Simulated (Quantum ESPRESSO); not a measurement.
# SiO2 (Stishovite): functionals and potentials for phonons, part 3 of 5

Aim: how far do the phonons of SiO2 (Stishovite) hang on the functional and the potentials?

Quantum ESPRESSO 7.5; DFT LDA, scalar-relativistic, plane waves, PseudoDojo norm-conserving pseudopotentials.

So far, highest mode moved by the LO-TO term (cm⁻¹): step 7 (the LO-TO splitting (1 0 0)) 1042.

**8. Modes along a direction of q (0 0 1)**

The input, dynmat.in:

```
&input
   fildyn = 'g.dyn'
   asr = 'crystal'
   fileig = 'dynmat.eig'
   q(1) = 0.0
   q(2) = 0.0
   q(3) = 1.0
/
```

Launch:

```sh
dynmat.x -in dynmat.in > dynmat.out
```

Output:

```text
[banners, grids, parts of the stress and lines that vanish by symmetry left out]
[banner, memory and clock lines left out]
Program DYNMAT v.7.5

     Reading Dynamical Matrix from file g.dyn
     ...Force constants read
     ...epsilon and Z* read
     Acoustic Sum Rule: || Z*(ASR) - Z*(orig)|| =    3.534735E-04
     Acoustic Sum Rule: ||dyn(ASR) - dyn(orig)||=    5.758900E-05

     Polarizability (A^3 units)
     multiply by 0.557760 for Clausius-Mossotti correction
         8.432635    0.000000    0.000000
         0.000000    8.432635    0.000000
         0.000000    0.000000    9.047649

     IR activities are in (D/A)^2/amu units

# mode   [cm-1]    [THz]      IR
    1     -0.00   -0.0000    0.0000
    2     -0.00   -0.0000    0.0000
[...]
17    950.40   28.4923    0.0000
   18   1053.29   31.5768   50.3125

[end of the log left out, with the tail of the file of modes that dynmat.x writes under the same name]
```

The job ended after 0.47 s (1 thread of Arm Neoverse V2, shared host).

This step gave:

```yaml
highest_mode_moved_by_the_lo_to_term: 1053 cm⁻¹
```

Zone-centre frequencies as printed; negative means imaginary. Modes:

| mode | frequency (cm⁻¹) |
| --- | --- |
| 1 | 0 |
| 2 | 0 |
| 3 | 0 |
| 4 | 221.6 |
| 5 | 386.5 |
| 6 | 470.7 |
| 7 | 470.7 |
| 8 | 586.4 |
| 9 | 586.4 |
| 10 | 588.4 |
| 11 | 588.4 |
| 12 | 597.2 |
| 13 | 755.5 |
| 14 | 762.2 |
| 15 | 825.6 |
| 16 | 825.6 |
| 17 | 950.4 |
| 18 | 1053 |

The field moves one mode, from 660 to 1053 cm⁻¹; the others stay.

**9. The LO-TO splitting (1 1 1)**

The input, dynmat.in:

```
&input
   fildyn = 'g.dyn'
   asr = 'crystal'
   fileig = 'dynmat.eig'
   q(1) = 1.0
   q(2) = 1.0
   q(3) = 1.0
/
```

Launch:

```sh
dynmat.x -in dynmat.in > dynmat.out
```

Output:

```text
[banners, grids, parts of the stress and lines that vanish by symmetry left out]
[banner, memory and clock lines left out]
Program DYNMAT v.7.5

     Reading Dynamical Matrix from file g.dyn
     ...Force constants read
     ...epsilon and Z* read
     Acoustic Sum Rule: || Z*(ASR) - Z*(orig)|| =    3.534735E-04
     Acoustic Sum Rule: ||dyn(ASR) - dyn(orig)||=    5.758900E-05

     Polarizability (A^3 units)
     multiply by 0.557760 for Clausius-Mossotti correction
         8.432635    0.000000    0.000000
         0.000000    8.432635    0.000000
         0.000000    0.000000    9.047649

     IR activities are in (D/A)^2/amu units

# mode   [cm-1]    [THz]      IR
    1     -0.00   -0.0000    0.0000
    2      0.00    0.0000    0.0000
[...]
17    950.40   28.4923    0.0000
   18   1045.27   31.3364   43.8179

[end of the log left out, with the tail of the file of modes that dynmat.x writes under the same name]
```

Elapsed: 0.47 s, on 1 thread.

Numbers from this step:

```
highest mode moved by the LO-TO term : 1045 cm⁻¹
```

Zone-centre frequencies as printed; negative means imaginary. Modes:

| mode | frequency (cm⁻¹) |
| --- | --- |
| 1 | 0 |
| 2 | 0 |
| 3 | 0 |
| 4 | 221.6 |
| 5 | 386.5 |
| 6 | 470.7 |
| 7 | 540.6 |
| 8 | 586.4 |
| 9 | 586.4 |
| 10 | 588.4 |
| 11 | 597.2 |
| 12 | 602.8 |
| 13 | 755.5 |
| 14 | 762.2 |
| 15 | 772 |
| 16 | 825.6 |
| 17 | 950.4 |
| 18 | 1045 |

The field moves 4 modes; the highest of them now lies at 1045 cm⁻¹, where the highest that moved away lay at 826.

**10. Relaxation, PBE, PseudoDojo NC**

Each level has its own equilibrium cell, and frequencies belong to that cell.

The potential files change with the level, under the same file names as before.

This step: DFT PBE, scalar-relativistic, plane waves, PseudoDojo norm-conserving pseudopotentials (Quantum ESPRESSO 7.5).

The input, relax.in:

```
&control
   calculation = 'vc-relax'
   prefix = 'x'
   outdir = './tmp'
   pseudo_dir = './pseudo'
   tprnfor = .true.
   tstress = .true.
   forc_conv_thr = 2.0d-05
   etot_conv_thr = 1.0d-07
   nstep = 40
/
&system
   ibrav = 6
   celldm(1) = 7.83359242
   celldm(3) = 0.6406005
   nat = 6
   ntyp = 2
   ecutwfc = 101
   occupations = 'fixed'
   nbnd = 18
/
&electrons
   conv_thr = 1.0d-11
   mixing_beta = 0.7
   electron_maxstep = 100
/
&ions
/
&cell
   press_conv_thr = 0.2
/
ATOMIC_SPECIES
 Si     28.0850  Si.upf
 O      15.9990  O.upf
ATOMIC_POSITIONS crystal
 Si     0.000000000   0.000000000   0.000000000
 Si     0.500000000   0.500000000   0.500000000
 O      0.305622825   0.305622825   0.000000000
 O      0.194377175   0.805622825   0.500000000
 O      0.694377175   0.694377175   0.000000000
 O      0.805622825   0.194377175   0.500000000
K_POINTS automatic
 6 6 8 0 0 0
```

Launch:

```sh
OMP_NUM_THREADS=1 mpirun -n 8 pw.x -nk 8 -in relax.in > relax.out
```

Output:

```text
[banners, grids, parts of the stress and lines that vanish by symmetry left out]
[banner, memory and clock lines left out]
Program PWSCF v.7.5

[...]
kinetic-energy cutoff     =     101.0000  Ry
     charge density cutoff     =     404.0000  Ry
     scf convergence threshold =      1.0E-11
[...]
energy convergence thresh.=      1.0E-07
     force convergence thresh. =      2.0E-05
     press convergence thresh. =      2.0E-01
     Exchange-correlation= PBE
                           (   1   4   3   4   0   0   0)
[...]
16 Sym. Ops., with inversion, found ( 8 have fractional translation)
[...]
number of k points=    50
[...]
End of self-consistent calculation
[...]
highest occupied, lowest unoccupied level (ev):    10.9161   16.9236
!    total energy              =    -149.72805027 Ry
[...]
convergence has been achieved in  10 iterations
[...]
number of k points=    50
[...]
c_bands:  1 eigenvalues not converged
     c_bands:  1 eigenvalues not converged
[...]
End of self-consistent calculation
[...]
highest occupied, lowest unoccupied level (ev):    10.0523   15.1962
!    total energy              =    -149.73665640 Ry
[...]
convergence has been achieved in  14 iterations
[...]
atom    1 type  1   force =     0.00000000    0.00000000    0.00000000
     atom    2 type  1   force =     0.00000000    0.00000000    0.00000000
     atom    3 type  2   force =    -0.00000274   -0.00000274    0.00000000
     atom    4 type  2   force =     0.00000274   -0.00000274   -0.00000000
     atom    5 type  2   force =     0.00000274    0.00000274    0.00000000
     atom    6 type  2   force =    -0.00000274    0.00000274    0.00000000
     Total force =     0.000008     Total SCF correction =     0.000000
[...]
total   stress  (Ry/bohr**3)                   (kbar)     P=       -0.01
[...]
XML data file, charge density, pseudopotentials, collected wavefunctions
```

Wall time 85 s (8 MPI ranks); 11 min of CPU time.

Relaxation path:

| step | energy less that of the first step (eV) | largest force (eV/Å) | pressure (GPa) | volume (Å³) |
| --- | --- | --- | --- | --- |
| 1 | 0.0000 | 0.1562 | 16.41 | 45.63 |
| 2 | -0.0581 | 0.4197 | -9.61 | 49.56 |
| 3 | -0.1150 | 0.1251 | -0.70 | 48.10 |
| 4 | -0.1165 | 0.0465 | 0.27 | 48.00 |
| 5 | -0.1169 | 0.0074 | 0.22 | 48.04 |
| 6 | -0.1170 | 0.0007 | 0.03 | 48.09 |
| 7 | -0.1170 | 0.0001 | 0.00 | 48.09 |
| 8 | -0.1171 | 0.0001 | 0.00 | 48.09 |

| conventional cell, symmetrised | before | after | change |
| --- | --- | --- | --- |
| a (Å) | 4.145 | 4.229 | +2.0 % |
| b (Å) | 4.145 | 4.229 | +2.0 % |
| c (Å) | 2.656 | 2.689 | +1.3 % |
| volume (Å³/atom) | 7.61 | 8.02 | +5.4 % |

The relaxed structure:

```cif
data_structure
_symmetry_space_group_name_H-M 'P 1'
_symmetry_Int_Tables_number 1
_cell_length_a 4.2289
_cell_length_b 4.2289
_cell_length_c 2.6892
_cell_angle_alpha 90.000
_cell_angle_beta 90.000
_cell_angle_gamma 90.000
_cell_volume 48.09
loop_
_atom_site_label
_atom_site_type_symbol
_atom_site_fract_x
_atom_site_fract_y
_atom_site_fract_z
_atom_site_occupancy
Si1 Si 0.00000 0.00000 0.00000 1
Si2 Si 0.50000 0.50000 0.50000 1
O3 O 0.30686 0.30686 0.00000 1
O4 O 0.19314 0.80686 0.50000 1
O5 O 0.69314 0.69314 0.00000 1
O6 O 0.80686 0.19314 0.50000 1
```

This step gave:

* volume per atom: 8.015 Å³
* pressure: -6.67e-4 GPa
* gap on the k-mesh: 5.144 eV

The volume changes by +5.4 % from the cell with which this run began.

**11. Self-consistent run for the response, PBE, PseudoDojo NC**

The input, scf.in:

```
&control
   calculation = 'scf'
   prefix = 'x'
   outdir = './tmp'
   pseudo_dir = './pseudo'
   tprnfor = .true.
   tstress = .true.
/
&system
   ibrav = 6
   celldm(1) = 7.99139321
   celldm(3) = 0.63592381
   nat = 6
   ntyp = 2
   ecutwfc = 84.0
   occupations = 'fixed'
   nbnd = 18
/
&electrons
   conv_thr = 1.0d-12
   mixing_beta = 0.7
   electron_maxstep = 100
/
ATOMIC_SPECIES
 Si     28.0850  Si.upf
 O      15.9990  O.upf
ATOMIC_POSITIONS crystal
 Si     0.000000000   0.000000000   0.000000000
 Si     0.500000000   0.500000000   0.500000000
 O      0.306861224   0.306861224   0.000000000
 O      0.193138776   0.806861224   0.500000000
 O      0.693138776   0.693138776   0.000000000
 O      0.806861224   0.193138776   0.500000000
K_POINTS automatic
 8 8 8 0 0 0
```

Launch:

```sh
OMP_NUM_THREADS=1 mpirun -n 8 pw.x -nk 8 -in scf.in > scf.out
```

Output:

```text
[banners, grids, parts of the stress and lines that vanish by symmetry left out]
[banner, memory and clock lines left out]
Program PWSCF v.7.5

[...]
kinetic-energy cutoff     =      84.0000  Ry
     charge density cutoff     =     336.0000  Ry
     scf convergence threshold =      1.0E-12
[...]
Exchange-correlation= PBE
                           (   1   4   3   4   0   0   0)
[...]
16 Sym. Ops., with inversion, found ( 8 have fractional translation)
[...]
number of k points=    75
[...]
End of self-consistent calculation
[...]
highest occupied, lowest unoccupied level (ev):    10.0523   15.1963
!    total energy              =    -149.73659548 Ry
[...]
convergence has been achieved in  12 iterations
[...]
atom    1 type  1   force =     0.00000000    0.00000000   -0.00000000
     atom    2 type  1   force =     0.00000000    0.00000000    0.00000000
     atom    3 type  2   force =     0.00005915    0.00005915    0.00000000
     atom    4 type  2   force =    -0.00005915    0.00005915   -0.00000000
     atom    5 type  2   force =    -0.00005915   -0.00005915    0.00000000
     atom    6 type  2   force =     0.00005915   -0.00005915   -0.00000000
     Total force =     0.000167     Total SCF correction =     0.000000
[...]
total   stress  (Ry/bohr**3)                   (kbar)     P=       -0.47
[...]
XML data file, charge density, pseudopotentials, collected wavefunctions
```

Run time: 14 s. Hardware: 8 MPI ranks; 1.9 min of CPU time.

Read from the output:

| Property | Result |
| --- | --- |
| pressure | -0.04700 GPa |

**12. Linear response at Γ, PBE, PseudoDojo NC**

It starts from a fresh copy of the ground state of step 11.

The input, ph.in:

```
phonons
&inputph
   prefix = 'x'
   outdir = './tmp'
   fildyn = 'g.dyn'
   tr2_ph = 1.0d-18
   epsil = .true.
/
0.000000000000 0.000000000000 0.000000000000
```

Launch:

```sh
OMP_NUM_THREADS=1 mpirun -n 8 ph.x -nk 8 -in ph.in > ph.out
```

Output:

```text
[banners, grids, parts of the stress and lines that vanish by symmetry left out]
[banner, memory and clock lines left out]
Program PHONON v.7.5

[...]
Exchange-correlation= PBE
                           (   1   4   3   4   0   0   0)
[...]
kinetic-energy cut-off    =      84.0000  Ry
     charge density cut-off    =     336.0000  Ry
     convergence threshold     =      1.0E-18
[...]
Exchange-correlation= PBE
                           (   1   4   3   4   0   0   0)
[...]
q = (   0.0000000   0.0000000   0.0000000 )
     17 Sym.Ops. (with q -> -q+G )
     G cutoff =  543.5313  (  33785 G-vectors)     FFT grid: ( 48, 48, 30)
     number of k points=    75
[...]
Mode symmetry, D_4h(4/mmm) point group:
[...]
Dielectric constant
[...]
End of electric fields calculation
          Dielectric constant in cartesian axis
          (       3.373157606       0.000000000       0.000000000 )
[...]
freq (   13) =      19.045595 [THz] =     635.292654 [cm-1]
     freq (   14) =      21.651804 [THz] =     722.226456 [cm-1]
     freq (   15) =      21.910993 [THz] =     730.872062 [cm-1]
     freq (   16) =      23.985066 [THz] =     800.055693 [cm-1]
     freq (   17) =      23.985066 [THz] =     800.055693 [cm-1]
     freq (   18) =      27.229820 [THz] =     908.289014 [cm-1]
[...]
Mode symmetry, D_4h(4/mmm) point group:
     freq (   1-   2) =        -10.9  [cm-1]   --> E_u  X_5' M_5'  I
     freq (   3-   3) =         38.0  [cm-1]   --> A_2u X_4' M_4'  I
     freq (   4-   4) =        223.3  [cm-1]   --> B_1g X_2  M_2   R
     freq (   5-   5) =        373.5  [cm-1]   --> B_1u X_2' M_2'
     freq (   6-   7) =        435.0  [cm-1]   --> E_u  X_5' M_5'  I
     freq (   8-   9) =        538.9  [cm-1]   --> E_u  X_5' M_5'  I
     freq (  10-  11) =        564.7  [cm-1]   --> E_g  X_5  M_5   R
     freq (  12-  12) =        577.3  [cm-1]   --> A_2g X_4  M_4
     freq (  13-  13) =        635.3  [cm-1]   --> A_2u X_4' M_4'  I
     freq (  14-  14) =        722.2  [cm-1]   --> A_1g X_1  M_1   R
     freq (  15-  15) =        730.9  [cm-1]   --> B_1u X_2' M_2'
     freq (  16-  17) =        800.1  [cm-1]   --> E_u  X_5' M_5'  I
     freq (  18-  18) =        908.3  [cm-1]   --> B_2g X_3  M_3   R
```

The job ended after 8.8 min (8 MPI ranks).

Numbers from this step:

| Property | Result |
| --- | --- |
| miss of the charge sum rule | 4.20e-4 e |
| largest acoustic frequency at the zone centre before the sum rule | 38 cm⁻¹ |
| highest optical zone-centre mode (no LO-TO term) | 908.3 cm⁻¹ |
| lowest optical zone-centre mode | 223.3 cm⁻¹ |
| mean high-frequency dielectric constant | 3.431 |
| largest Born charge in size (third of the trace) | 3.903 e |

Born charge (rows field, columns displacement), before the sum rule (e), principal values of the symmetric part by kind of site:

| atom | atoms with these values | low | middle | high | mean |
| --- | --- | --- | --- | --- | --- |
| Si1 | 2 | 3.42 | 4.07 | 4.22 | 3.90 |
| O3 | 4 | -2.50 | -2.03 | -1.33 | -1.95 |

In full for Si1:

```
3.82 0.40 0.00
0.40 3.82 0.00
0.00 0.00 4.07
```

The acoustic modes at Γ come out as far as 38.0 cm⁻¹ from zero, where they should vanish, a sizeable error of basis and grid; the Born charges miss their sum rule by 4.2e-4 e, which is good.

**13. Modes with the sum rule, PBE, PseudoDojo NC**

The input, dynmat.in:

```
&input
   fildyn = 'g.dyn'
   asr = 'crystal'
   fileig = 'dynmat.eig'
   lperm = .true.
/
```

Launch:

```sh
dynmat.x -in dynmat.in > dynmat.out
```

Output:

```text
[banners, grids, parts of the stress and lines that vanish by symmetry left out]
[banner, memory and clock lines left out]
Program DYNMAT v.7.5

     Reading Dynamical Matrix from file g.dyn
     ...Force constants read
     ...epsilon and Z* read
     Acoustic Sum Rule: || Z*(ASR) - Z*(orig)|| =    2.876238E-04
     Acoustic Sum Rule: ||dyn(ASR) - dyn(orig)||=    3.123001E-03
     A direction for q was not specified:TO-LO splitting will be absent

     Polarizability (A^3 units)
     multiply by 0.552430 for Clausius-Mossotti correction
         9.082234    0.000000    0.000000
         0.000000    9.082234    0.000000
[...]
IR activities are in (D/A)^2/amu units

# mode   [cm-1]    [THz]      IR
    1      0.00    0.0000    0.0000
    2      0.00    0.0000    0.0000
[...]
17    800.06   23.9853   11.1235
   18    908.29   27.2298    0.0000

Electronic dielectric permittivity tensor (relative, adimensional)
[...]
... with zone-center polar mode contributions
[...]
-0.000000   12.511437    0.000000
        -0.000000    0.000000    9.159206

  6) =      13.042379 [THz] =     435.046946 [cm-1]
[end of the log left out, with the tail of the file of modes that dynmat.x writes under the same name]
```

It took 0.47 s on 1 thread.

Numbers from this step:

| Item | Value |
| --- | --- |
| mean static dielectric constant | 11.39 |

Unit eigenvectors of the mass-weighted matrix after the sum rule; no LO-TO term. The modes at Γ (shares of kinetic energy by element, %):

| mode | frequency (cm⁻¹) | symmetry | Si % | O % |
| --- | --- | --- | --- | --- |
| 1 | 0.0 | acoustic | 47 | 53 |
| 2 | 0.0 | acoustic | 47 | 53 |
| 3 | 0.0 | acoustic | 47 | 53 |
| 4 | 223.3 | B1g | 0 | 100 |
| 5 | 373.5 | B1u | 82 | 18 |
| 6 | 435.0 | Eu | 54 | 46 |
| 7 | 435.0 | Eu | 54 | 46 |
| 8 | 538.9 | Eu | 48 | 52 |
| 9 | 538.9 | Eu | 48 | 52 |
| 10 | 564.7 | Eg | 0 | 100 |
| 11 | 564.7 | Eg | 0 | 100 |
| 12 | 577.3 | A2g | 0 | 100 |
| 13 | 634.8 | A2u | 53 | 47 |
| 14 | 722.2 | A1g | 0 | 100 |
| 15 | 730.9 | B1u | 18 | 82 |
| 16 | 800.1 | Eu | 51 | 49 |
| 17 | 800.1 | Eu | 51 | 49 |
| 18 | 908.3 | B2g | 0 | 100 |

With PBE and PseudoDojo NC the highest optical mode lies at 908 cm⁻¹, -4.4 % from the first level, in a cell 5.4 % larger.

[end of part 3 of 5]

[Host names and launcher messages were left out of these logs when they were recorded.]

[Logs are printed without paths, hosts, clocks, repeated set-up lines and the standing remarks that a program may print on its own settings, such as how far it seeks lower states.]

[Hosts, paths, dates, database ids (printed as entryN), source tags and the programs' standing remarks are cut or masked in the printed files.]
